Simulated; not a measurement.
# Charge state +2 of V_N-Sr_Al in AlN (P6_3mc)

How does the lattice of AlN (P6_3mc) respond to V_N-Sr_Al at charge +2, and which states lie at the filling edge? The model is a cell of 72 host atoms with 1 site emptied and Sr put on another atom's site.

Calculated with an electronic-structure code; plane-wave PAW DFT, r2SCAN; relaxation and single points of a defect supercell at fixed charge in a uniform background.

## (1) Starting point

The cell holds 71 atoms: 35 Al, 35 N and 1 Sr. Cell: a = 9.320 Å, b = 9.320 Å, c = 9.956 Å, α = 90.0°, β = 90.0°, γ = 120.0°. It derives from AlN (space group P6_3mc). Nearest the centre at fractional (0.667, 0.500, 0.470): Sr57 at 0.94 Å, Al33 at 2.37 Å, N63 at 2.37 Å, Al26 at 2.39 Å, N66 at 2.39 Å, N58 at 2.39 Å, Al34 at 2.39 Å, N59 at 2.92 Å. The cell carries charge +2.

As a file:

```xyz
71
Lattice="9.3196 0.0000 0.0000 -4.6598 8.0710 0.0000 0.0000 0.0000 9.9565" Properties=species:S:1:pos:R:3 pbc="T T T"
Al    1.5533    0.8968    2.4852
Al    0.0000    1.7936    4.9743
N     1.5533    0.8968    4.3848
N     0.0000    1.7936    1.8957
Al    1.5533    0.8968    7.4634
Al    0.0000    1.7936    9.9525
N     1.5533    0.8968    9.3631
N     0.0000    1.7936    6.8739
Al    0.0000    3.5871    2.4852
Al   -1.5533    4.4839    4.9743
N     0.0000    3.5871    4.3848
N    -1.5533    4.4839    1.8957
Al    0.0000    3.5871    7.4634
Al   -1.5533    4.4839    9.9525
N     0.0000    3.5871    9.3631
N    -1.5533    4.4839    6.8739
Al   -1.5533    6.2774    2.4852
Al   -3.1065    7.1742    4.9743
N    -1.5533    6.2774    4.3848
N    -3.1065    7.1742    1.8957
Al   -1.5533    6.2774    7.4634
Al   -3.1065    7.1742    9.9525
N    -1.5533    6.2774    9.3631
N    -3.1065    7.1742    6.8739
Al    4.6598    0.8968    2.4852
Al    3.1065    1.7936    4.9743
N     4.6598    0.8968    4.3848
N     3.1065    1.7936    1.8957
Al    4.6598    0.8968    7.4634
Al    3.1065    1.7936    9.9525
N     4.6598    0.8968    9.3631
N     3.1065    1.7936    6.8739
Al    3.1065    3.5871    2.4852
Al    1.5533    4.4839    4.9743
N     1.5533    4.4839    1.8957
Al    3.1065    3.5871    7.4634
Al    1.5533    4.4839    9.9525
N     3.1065    3.5871    9.3631
N     1.5533    4.4839    6.8739
Al    1.5533    6.2774    2.4852
Al    0.0000    7.1742    4.9743
N     1.5533    6.2774    4.3848
N     0.0000    7.1742    1.8957
Al    1.5533    6.2774    7.4634
Al    0.0000    7.1742    9.9525
N     1.5533    6.2774    9.3631
N     0.0000    7.1742    6.8739
Al    7.7663    0.8968    2.4852
Al    6.2130    1.7936    4.9743
N     7.7663    0.8968    4.3848
N     6.2130    1.7936    1.8957
Al    7.7663    0.8968    7.4634
Al    6.2130    1.7936    9.9525
N     7.7663    0.8968    9.3631
N     6.2130    1.7936    6.8739
Al    6.2130    3.5871    2.4852
Sr    4.6598    4.4839    4.9743
N     6.2130    3.5871    4.3848
N     4.6598    4.4839    1.8957
Al    6.2130    3.5871    7.4634
Al    4.6598    4.4839    9.9525
N     6.2130    3.5871    9.3631
N     4.6598    4.4839    6.8739
Al    4.6598    6.2774    2.4852
Al    3.1065    7.1742    4.9743
N     4.6598    6.2774    4.3848
N     3.1065    7.1742    1.8957
Al    4.6598    6.2774    7.4634
Al    3.1065    7.1742    9.9525
N     4.6598    6.2774    9.3631
N     3.1065    7.1742    6.8739
```

Known beforehand: the electronic dielectric constant, (4.49, 4.49, 4.72), and the static one, (8.15, 8.15, 9.65), computed on the host (DFPT, PBEsol, on the r2SCAN cell), and a cell off the functional's own equilibrium shifts the ionic part.

The cell's shortest repeat is 9.3 Å.

## (2) Geometry, r2SCAN

Each atom starts 0.05 Å or so off its site in a random direction: a symmetric start keeps its symmetry, and would miss off-centre moves and Jahn–Teller distortions. Forces are taken at one point at (¼, ¼, ¼). The cell holds 2 electrons fewer than the neutral one, with a uniform background that keeps it neutral on the whole.

A first try with fixed occupations did not converge (60 cycles in all, 43 s). This run has a Fermi–Dirac width of 0.01 eV.

qp2.relax_smeared/input.yaml

```yaml
crystal:
  lattice:
    - [9.31956554, 9.0e-08, 0.0]
    - [-4.65978284, 8.07098046, 0.0]
    - [0.0, 0.0, 9.95647772]
  atoms:
    - { symbol: Al, position: [0.22222222, 0.11111111, 0.24960167] }
    - { symbol: Al, position: [0.11111111, 0.22222222, 0.49960167] }
    - { symbol: "N", position: [0.22222222, 0.11111111, 0.44039833] }
    - { symbol: "N", position: [0.11111111, 0.22222222, 0.19039833] }
    - { symbol: Al, position: [0.22222222, 0.11111111, 0.74960167] }
    - { symbol: Al, position: [0.11111111, 0.22222222, 0.99960167] }
    - { symbol: "N", position: [0.22222222, 0.11111111, 0.94039833] }
    - { symbol: "N", position: [0.11111111, 0.22222222, 0.69039833] }
    - { symbol: Al, position: [0.22222222, 0.44444444, 0.24960167] }
    - { symbol: Al, position: [0.11111111, 0.55555556, 0.49960167] }
    - { symbol: "N", position: [0.22222222, 0.44444444, 0.44039833] }
    - { symbol: "N", position: [0.11111111, 0.55555556, 0.19039833] }
    - { symbol: Al, position: [0.22222222, 0.44444444, 0.74960167] }
    - { symbol: Al, position: [0.11111111, 0.55555556, 0.99960167] }
    - { symbol: "N", position: [0.22222222, 0.44444444, 0.94039833] }
    - { symbol: "N", position: [0.11111111, 0.55555556, 0.69039833] }
    - { symbol: Al, position: [0.22222222, 0.77777778, 0.24960167] }
    - { symbol: Al, position: [0.11111111, 0.88888889, 0.49960167] }
    - { symbol: "N", position: [0.22222222, 0.77777778, 0.44039833] }
    - { symbol: "N", position: [0.11111111, 0.88888889, 0.19039833] }
    - { symbol: Al, position: [0.22222222, 0.77777778, 0.74960167] }
    - { symbol: Al, position: [0.11111111, 0.88888889, 0.99960167] }
    - { symbol: "N", position: [0.22222222, 0.77777778, 0.94039833] }
    - { symbol: "N", position: [0.11111111, 0.88888889, 0.69039833] }
    - { symbol: Al, position: [0.55555556, 0.11111111, 0.24960167] }
    - { symbol: Al, position: [0.44444444, 0.22222222, 0.49960167] }
    - { symbol: "N", position: [0.55555556, 0.11111111, 0.44039833] }
    - { symbol: "N", position: [0.44444444, 0.22222222, 0.19039833] }
    - { symbol: Al, position: [0.55555556, 0.11111111, 0.74960167] }
    - { symbol: Al, position: [0.44444444, 0.22222222, 0.99960167] }
    - { symbol: "N", position: [0.55555556, 0.11111111, 0.94039833] }
    - { symbol: "N", position: [0.44444444, 0.22222222, 0.69039833] }
    - { symbol: Al, position: [0.55555556, 0.44444444, 0.24960167] }
    - { symbol: Al, position: [0.44444444, 0.55555556, 0.49960167] }
    - { symbol: "N", position: [0.44444444, 0.55555556, 0.19039833] }
    - { symbol: Al, position: [0.55555556, 0.44444444, 0.74960167] }
    - { symbol: Al, position: [0.44444444, 0.55555556, 0.99960167] }
    - { symbol: "N", position: [0.55555556, 0.44444444, 0.94039833] }
    - { symbol: "N", position: [0.44444444, 0.55555556, 0.69039833] }
    - { symbol: Al, position: [0.55555556, 0.77777778, 0.24960167] }
    - { symbol: Al, position: [0.44444444, 0.88888889, 0.49960167] }
    - { symbol: "N", position: [0.55555556, 0.77777778, 0.44039833] }
    - { symbol: "N", position: [0.44444444, 0.88888889, 0.19039833] }
    - { symbol: Al, position: [0.55555556, 0.77777778, 0.74960167] }
    - { symbol: Al, position: [0.44444444, 0.88888889, 0.99960167] }
    - { symbol: "N", position: [0.55555556, 0.77777778, 0.94039833] }
    - { symbol: "N", position: [0.44444444, 0.88888889, 0.69039833] }
    - { symbol: Al, position: [0.88888889, 0.11111111, 0.24960167] }
    - { symbol: Al, position: [0.77777778, 0.22222222, 0.49960167] }
    - { symbol: "N", position: [0.88888889, 0.11111111, 0.44039833] }
    - { symbol: "N", position: [0.77777778, 0.22222222, 0.19039833] }
    - { symbol: Al, position: [0.88888889, 0.11111111, 0.74960167] }
    - { symbol: Al, position: [0.77777778, 0.22222222, 0.99960167] }
    - { symbol: "N", position: [0.88888889, 0.11111111, 0.94039833] }
    - { symbol: "N", position: [0.77777778, 0.22222222, 0.69039833] }
    - { symbol: Al, position: [0.88888889, 0.44444444, 0.24960167] }
    - { symbol: Sr, position: [0.77777778, 0.55555556, 0.49960167] }
    - { symbol: "N", position: [0.88888889, 0.44444444, 0.44039833] }
    - { symbol: "N", position: [0.77777778, 0.55555556, 0.19039833] }
    - { symbol: Al, position: [0.88888889, 0.44444444, 0.74960167] }
    - { symbol: Al, position: [0.77777778, 0.55555556, 0.99960167] }
    - { symbol: "N", position: [0.88888889, 0.44444444, 0.94039833] }
    - { symbol: "N", position: [0.77777778, 0.55555556, 0.69039833] }
    - { symbol: Al, position: [0.88888889, 0.77777778, 0.24960167] }
    - { symbol: Al, position: [0.77777778, 0.88888889, 0.49960167] }
    - { symbol: "N", position: [0.88888889, 0.77777778, 0.44039833] }
    - { symbol: "N", position: [0.77777778, 0.88888889, 0.19039833] }
    - { symbol: Al, position: [0.88888889, 0.77777778, 0.74960167] }
    - { symbol: Al, position: [0.77777778, 0.88888889, 0.99960167] }
    - { symbol: "N", position: [0.88888889, 0.77777778, 0.94039833] }
    - { symbol: "N", position: [0.77777778, 0.88888889, 0.69039833] }
  host:
    repeats: [3, 3, 2]
    atoms:
      - { symbol: Al, position: [0.66666667, 0.33333333, 0.49920333] }
      - { symbol: Al, position: [0.33333333, 0.66666667, 0.99920333] }
      - { symbol: "N", position: [0.66666667, 0.33333333, 0.88079667] }
      - { symbol: "N", position: [0.33333333, 0.66666667, 0.38079667] }
total_charge: 2
basis:
  ecutwfc: 500
  xc_grid: 2
hamiltonian:
  xc: r2scan
  pseudopotentials: { kind: paw, paw: { folder: soft_1 } }
kpoints:
  mp_grid: { grid: [1, 1, 1], shift: [0.25, 0.25, 0.25] }
scf:
  occupations: { method: fermi_dirac, width: 0.01 }
  max_iter: 60
output:
  forces: true
  charged_corrections:
    epsilon: [4.49, 4.49, 4.72]
    static_epsilon: [8.15, 8.15, 9.65]
    defect_position: [0.666667, 0.5, 0.47]
relax:
  f_tol: 0.02
  max_steps: 80
  random_displacement: { amplitude: 0.05, seed: 8856 }
checkpoint:
  write: "../qp2.relax_smeared.run"
  compress: false
  write_wavefunctions: true
  write_every: 100000
```

Started as:

```
dft run input.yaml --threads 4 --pin off --max-ram 15073MiB --backend cpu --events-out ev --progress --plain --runs-dir out
```

Numbers of over 12 decimals in the logs are rounded to 6 here.

Output:

```text
[... repeated set-up lines and file paths are left out, and long positions are rounded to six places ...]
Engine: dft, aarch64-unknown-linux-gnu
Pseudopotentials: kind: paw
Pseudopotential: Al, paw, valence charge 3, recommended cutoff 500 eV (meta_gga), soft_1/Al.paw
Pseudopotential: N, paw, valence charge 5, recommended cutoff 500 eV (meta_gga), soft_1/N.paw
Pseudopotential: Sr, paw, valence charge 10, recommended cutoff 500 eV (meta_gga), soft_1/Sr.paw
Functional definition: r2SCAN
  parameter k0 = 0.174
  parameter k1 = 0.065
  parameter a1 = 4.9479
  exchange = r2scan_x(k0 = k0, k1 = k1, a1 = a1)
  correlation = r2scan_c
Crystal: 71 atoms, lattice volume = 748.907 Å³
Basis set: ecut = 500 eV, 18913 PW (Γ), exchange–correlation on 144×144×150 points (8 copies of the dense FFT grid, shifted against one another)
Bands: 215, of which v1, the nominal top of the filled ones, is band 144 counted from 1 (143 counted from 0)
Symmetry: 1 space group operations
k-points: 1
Non-local potential: Al, projectors of the file, l = 0: 2, l = 1: 2, l = 2: 1
Non-local potential: N, projectors of the file, l = 0: 2, l = 1: 2, l = 2: 1
Non-local potential: Sr, projectors of the file, l = 0: 3, l = 1: 2, l = 2: 2
PAW form: soft (Blöchl's): semilocal exchange-correlation on the pseudo side does not see the compensation charge
PAW frozen core: Al, regenerated for the run's functional (the file was generated under x = pbe(κ = 0.804, μ = 0.219515), c = pbe(β = 0.066725))
PAW frozen core: N, regenerated for the run's functional (the file was generated under x = pbe(κ = 0.804, μ = 0.219515), c = pbe(β = 0.066725))
PAW frozen core: Sr, regenerated for the run's functional (the file was generated under x = pbe(κ = 0.804, μ = 0.219515), c = pbe(β = 0.066725))
PAW one-centre angular grid: Al, 302 points (default); XC on 160 Gauss nodes
PAW one-centre angular grid: N, 302 points (default); XC on 160 Gauss nodes
PAW one-centre angular grid: Sr, 302 points (default); XC on 160 Gauss nodes
Initial density: superposition of atomic densities (chi_scale 0.1, normalization cell, long waves kept (reshape's long-wave potential 0.39 eV rms))
Initial wavefunctions: pseudopotential atomic-orbital guess
Functional: x = r2scan, c = r2scan; τ floored in thin density (d = 2e-4 eV/Å³)
SCF iter   1: F=—  HF=-36104.618771 eV  |F-HF|=—  |Δ(HF+E_count)|=         —  Δρ=1.41e-1  dr2=2.00e2  dr2_τ=2.05e1  ethr=3.10e-3  ⟨swp⟩=8.0  Hψ=1061  notcnv=0  defer=32
preconditioner: auto → Resta (q_TF=auto, 2.327 Å⁻¹)  ε∞=3.3  [insulator: Δε(μ)=1.004 eV  Ē_g=15.039 eV  σ=0.010 eV  W_gap=1.00  n_scr=156 (ndim 8)  ℏωp=22.9 eV  f_vac=0.000  D(μ)=0.00/eV (n_scr^D=0)  ε∞_Penn≈3.3]
SCF iter   2: F=—  HF=-36054.700508 eV  |F-HF|=—  |Δ(HF+E_count)|=    4.99e1  Δρ=4.92e-2  dr2=2.48e1  dr2_τ=4.51e0  ethr=3.10e-3  ⟨swp⟩=3.0  Hψ=400  notcnv=0  defer=67
SCF iter   3: F=—  HF=-36057.147523 eV  |F-HF|=—  |Δ(HF+E_count)|=    2.45e0  Δρ=3.62e-2  dr2=1.11e1  dr2_τ=6.91e-1  ethr=3.10e-3  ⟨swp⟩=3.0  Hψ=366  notcnv=0  defer=65
SCF iter   4: F=—  HF=-36058.421277 eV  |F-HF|=—  |Δ(HF+E_count)|=    1.27e0  Δρ=3.59e-2  dr2=1.30e1  dr2_τ=9.96e-1  ethr=3.10e-3  ⟨swp⟩=3.0  Hψ=399  notcnv=0  defer=65
SCF iter   5: F=—  HF=-36057.990533 eV  |F-HF|=—  |Δ(HF+E_count)|=   4.31e-1  Δρ=2.30e-2  dr2=7.40e0  dr2_τ=4.45e-1  ethr=3.10e-3  ⟨swp⟩=3.0  Hψ=301  notcnv=0  defer=65
SCF iter   6: F=—  HF=-36056.872192 eV  |F-HF|=—  |Δ(HF+E_count)|=    1.12e0  Δρ=1.42e-2  dr2=2.05e0  dr2_τ=4.87e-2  ethr=2.57e-3  ⟨swp⟩=2.0  Hψ=254  notcnv=0  defer=65
SCF iter   7: F=—  HF=-36057.655228 eV  |F-HF|=—  |Δ(HF+E_count)|=   7.83e-1  Δρ=1.98e-2  dr2=4.43e0  dr2_τ=3.39e-1  ethr=7.12e-4  ⟨swp⟩=4.0  Hψ=306  notcnv=0  defer=65
SCF iter   8: F=—  HF=-36057.184059 eV  |F-HF|=—  |Δ(HF+E_count)|=   4.71e-1  Δρ=1.30e-2  dr2=1.88e0  dr2_τ=2.17e-2  ethr=7.12e-4  ⟨swp⟩=2.0  Hψ=252  notcnv=0  defer=65
SCF iter   9: F=—  HF=-36057.039529 eV  |F-HF|=—  |Δ(HF+E_count)|=   1.45e-1  Δρ=2.17e-2  dr2=6.01e0  dr2_τ=1.85e-1  ethr=6.54e-4  ⟨swp⟩=3.0  Hψ=158  notcnv=0  defer=65  recentre
SCF iter  10: F=—  HF=-36056.901633 eV  |F-HF|=—  |Δ(HF+E_count)|=   1.38e-1  Δρ=1.12e-2  dr2=1.30e0  dr2_τ=4.27e-2  ethr=6.54e-4  ⟨swp⟩=1.0  Hψ=150  notcnv=0  defer=65
SCF iter  11: F=—  HF=-36056.842168 eV  |F-HF|=—  |Δ(HF+E_count)|=   5.95e-2  Δρ=9.91e-3  dr2=1.12e0  dr2_τ=4.49e-2  ethr=4.51e-4  ⟨swp⟩=2.0  Hψ=151  notcnv=0  defer=65
SCF iter  12: F=—  HF=-36056.828783 eV  |F-HF|=—  |Δ(HF+E_count)|=   1.34e-2  Δρ=5.49e-3  dr2=3.21e-1  dr2_τ=1.00e-2  ethr=3.88e-4  ⟨swp⟩=2.0  Hψ=249  notcnv=0  defer=65
SCF iter  13: F=—  HF=-36056.835720 eV  |F-HF|=—  |Δ(HF+E_count)|=   6.94e-3  Δρ=4.06e-3  dr2=2.21e-1  dr2_τ=1.01e-2  ethr=1.12e-4  ⟨swp⟩=2.0  Hψ=157  notcnv=0  defer=65
SCF iter  14: F=—  HF=-36056.829608 eV  |F-HF|=—  |Δ(HF+E_count)|=   6.11e-3  Δρ=3.32e-3  dr2=1.33e-1  dr2_τ=1.05e-3  ethr=7.67e-5  ⟨swp⟩=1.0  Hψ=150  notcnv=0  defer=65
SCF iter  15: F=—  HF=-36056.822216 eV  |F-HF|=—  |Δ(HF+E_count)|=   7.39e-3  Δρ=1.13e-3  dr2=1.52e-2  dr2_τ=9.64e-5  ethr=4.61e-5  ⟨swp⟩=1.0  Hψ=150  notcnv=0  defer=65
SCF iter  16: F=—  HF=-36056.821826 eV  |F-HF|=—  |Δ(HF+E_count)|=   3.90e-4  Δρ=7.71e-4  dr2=7.86e-3  dr2_τ=3.22e-4  ethr=5.29e-6  ⟨swp⟩=2.0  Hψ=157  notcnv=0  defer=65
[...]
relax step   5: F+E_penalty+E_count = -36066.27524813 eV  Δ(F+E_penalty+E_count) = -7.527e-1 eV  max|allowed force component| = 8.885e-1 eV/Å  Δτ_max = 0.1968 Å  (6 SCF iters, dr2 threshold 1.00e-4 eV, accepted)
relax step   6: F+E_penalty+E_count = -36066.56862263 eV  Δ(F+E_penalty+E_count) = -2.934e-1 eV  max|allowed force component| = 2.220e-1 eV/Å  Δτ_max = 0.1958 Å  (6 SCF iters, dr2 threshold 1.00e-4 eV, accepted)
relax step   7: F+E_penalty+E_count = -36066.51597605 eV  Δ(F+E_penalty+E_count) = +5.265e-2 eV  max|allowed force component| = 5.939e-1 eV/Å  Δτ_max = 0.0374 Å  (6 SCF iters, dr2 threshold 3.08e-6 eV, rejected (line search))
relax step   8: F+E_penalty+E_count = -36066.58696205 eV  Δ(F+E_penalty+E_count) = -1.834e-2 eV  max|allowed force component| = 5.517e-2 eV/Å  Δτ_max = 0.0181 Å  (7 SCF iters, accepted)
relax step   9: F+E_penalty+E_count = -36066.58773500 eV  Δ(F+E_penalty+E_count) = -7.730e-4 eV  max|allowed force component| = 2.081e-2 eV/Å  Δτ_max = 0.0073 Å  (6 SCF iters, accepted)
[...]
relax step  10: F+E_penalty+E_count = -36066.58777068 eV  Δ(F+E_penalty+E_count) = -3.568e-5 eV  max|allowed force component| = 1.665e-2 eV/Å  Δτ_max = 0.0040 Å  (5 SCF iters, accepted)
NSCF: frozen V_eff on 1 k-points
the band table was solved once a step of the walk had ended and its energy, with any forces and stress, was formed, with the checks that follow a solve (1045 applications of the Hamiltonian). They found nothing against the state; [...]
iter 1 solved again at ethr=2.55e-11 eV; its pass at ethr=3.10e-3 eV (dr2=7.36e-8 eV) is discarded
SCF iter   1: F=—  HF=-36066.587771 eV  |F-HF|=—  |Δ(HF+E_count)|=         —  Δρ=3.09e-6  dr2=7.35e-8  dr2_τ=9.80e-9  ethr=2.55e-11  ⟨swp⟩=1.0  Hψ=600  notcnv=0
SCF iter   2: F=-36066.587771 eV  HF=-36066.587771 eV  |F-HF|=7.73e-9  |Δ(HF+E_count)|=   3.81e-9  Δρ=1.69e-6  dr2=2.17e-8  dr2_τ=1.19e-9  ethr=2.55e-11  ⟨swp⟩=3.0  Hψ=507  notcnv=0
SCF 11 converged in 2 iterations: F = -36066.587771 eV  dr2 = 2.17e-8
NSCF: frozen V_eff on 1 k-points
the band table was solved once a step of the walk had ended and its energy, with any forces and stress, was formed, with the checks that follow a solve (783 applications of the Hamiltonian). They found nothing against the state; [...]
SCF converged after 2 iterations
Free energy (F): -36066.587771 eV
Harris-Foulkes:  -36066.587771 eV  (|F-HF|=7.73e-9)
Internal energy: -36066.587771 eV  (E = F + TS)
E sigma→0 (E₀):  -36066.587771 eV
Fermi energy:    8.866877 eV
--- Per-component energies (eV) ---
  E_band       = 340.342899
  E_kinetic    = 5744.992280
  E_local      = -8066.482949  (includes V_loc(G=0)·N_el)
  E_nonlocal   = 1760.071844
  E_hartree    = 2928.789558
  E_xc         = -3522.922861
  E_vxc        = -4279.111810  (∫ρ·V_xc dr)
  E_paw        = -23886.551849  (= ΣΔE_a)
  E_vpaw       = -905.000636  (= ΣTr[D̂ρ^β])
  E_aug_tail   = 0.000362  (compensation charges beyond the density's cutoff)
  E_vtau       = 228.294732  (kinetic-family band-sum trace: ∫τ·v_τ [+ j·A + Jᵃ·Aᵃ] dr)
  E_ewald      = -11021.199568
  E_core_change = -3.284588  (= ΣΔE_core)
  E_smearing   = -0.000000  (= −TS)
  E_closure    = 0.000000  (closes the sum)
  E_deformation_potential = 34.966226  (in the stress; not in F)
  Σ components = -36066.587771   (vs F -36066.587771, Δ=0.00e0)
--- Forces (eV/Å), atoms counted from 1 ---
  atom   1  Al    -0.00427263    -0.00663738    -0.00013966
  atom   2  Al     0.00023022     0.00723252    -0.00020113
  [... 23 atoms left out ...]
  atom  26  Al     0.00262662     0.00171869    -0.00642112
  [... 6 atoms left out ...]
  atom  33  Al    -0.00756588    -0.01275796     0.00511037
  atom  34  Al     0.00170953     0.00274297     0.00287778
  [... 1 atom left out ...]
  atom  36  Al     0.00080943    -0.00292643    -0.00081325
  [... 20 atoms left out ...]
  atom  57  Sr    -0.00787217     0.01030759    -0.00374846
  atom  58  N     -0.00476157    -0.01261385     0.00090178
  atom  59  N      0.01167029     0.01177435     0.00737963
  [... 3 atoms left out ...]
  atom  63  N      0.00117917     0.00262374     0.00375439
  atom  64  Al    -0.00727211    -0.00620009    -0.00628271
  [... 1 atom left out ...]
  atom  66  N      0.00104184     0.00022031     0.00781818
  [... 5 atoms left out ...]
  max |Σ_I F_I| component: 1.85e-2 eV/Å
--- Charged-cell corrections in eV (Makov–Payne, q = +2.000 e, ε = [8.150, 8.150, 9.650]) ---
  F (periodic)     = -36066.587771  (uncorrected; the corrections below are reported, never added to it)
  E_corr1          = +1.051110  (monopole, q²α_M/2ε̄L, of the cell on which ε is isotropic)
  F Makov-Payne    = -36065.536661  (F + E_corr1; no measured alignment; for a localised charge, not one spread in a band: unchecked)
  no potential alignment in this run, which stands beside a crystal: run the host's input off dft write-host-input, and read the two finished runs by dft place-levels (neither reads a slab, a wire or a sheet, whose cell leaves a vacuum)
--- Band table (eV) ---
  k-point 0: bands = ["-26.6850", "-8.8896", "-8.8369", "-8.7571", [... 207 left out ...] "17.8708", "17.9183", "17.9857", "17.9979"]
--- Relaxed structure (10 steps of the walk, 9 accepted, 0 SCFs on fresh bases) ---
  F+E_penalty+E_count = -36066.58777068 eV   max|allowed force component| = 1.665e-2 eV/Å
  atoms:
    - { symbol: Al, position: [0.224465, 0.112170, 0.250037] }
    - { symbol: Al, position: [0.110347, 0.221521, 0.501300] }
    [... 23 atoms left out ...]
    - { symbol: Al, position: [0.413415, 0.163308, 0.520940] }
    [... 6 atoms left out ...]
    - { symbol: Al, position: [0.558392, 0.445498, 0.169899] }
    - { symbol: Al, position: [0.411722, 0.583344, 0.521465] }
    [... 1 atom left out ...]
    - { symbol: Al, position: [0.556280, 0.444307, 0.765941] }
    [... 20 atoms left out ...]
    - { symbol: Sr, position: [0.700348, 0.519187, 0.472818] }
    - { symbol: N, position: [0.893642, 0.435003, 0.433403] }
    - { symbol: N, position: [0.783966, 0.558498, 0.189201] }
    [... 3 atoms left out ...]
    - { symbol: N, position: [0.772948, 0.552734, 0.714553] }
    - { symbol: Al, position: [0.895430, 0.784951, 0.246962] }
    [... 1 atom left out ...]
    - { symbol: N, position: [0.895939, 0.794481, 0.433305] }
    [... 5 atoms left out ...]
```

Run time: 2.1 min. Hardware: 4 threads of Arm Neoverse V2, shared host; peak memory 1.6 GiB; 7.9 min of CPU time.

(Part 1 of 2 ends here.)

[Logs are printed without paths, hosts, clocks, repeated set-up lines and the standing remarks that a program may print on its own settings, such as how far it seeks lower states.]

[Hosts, paths, dates, database ids (printed as entryN), source tags and the programs' standing remarks are cut or masked in the printed files.]

[A defect's name tells the site on which it was built; relaxed atoms can leave that site.]

[For some hosts the program warned that the k-mesh of the response run may be too coarse for force constants and the static dielectric constant; such warnings are not shown here.]
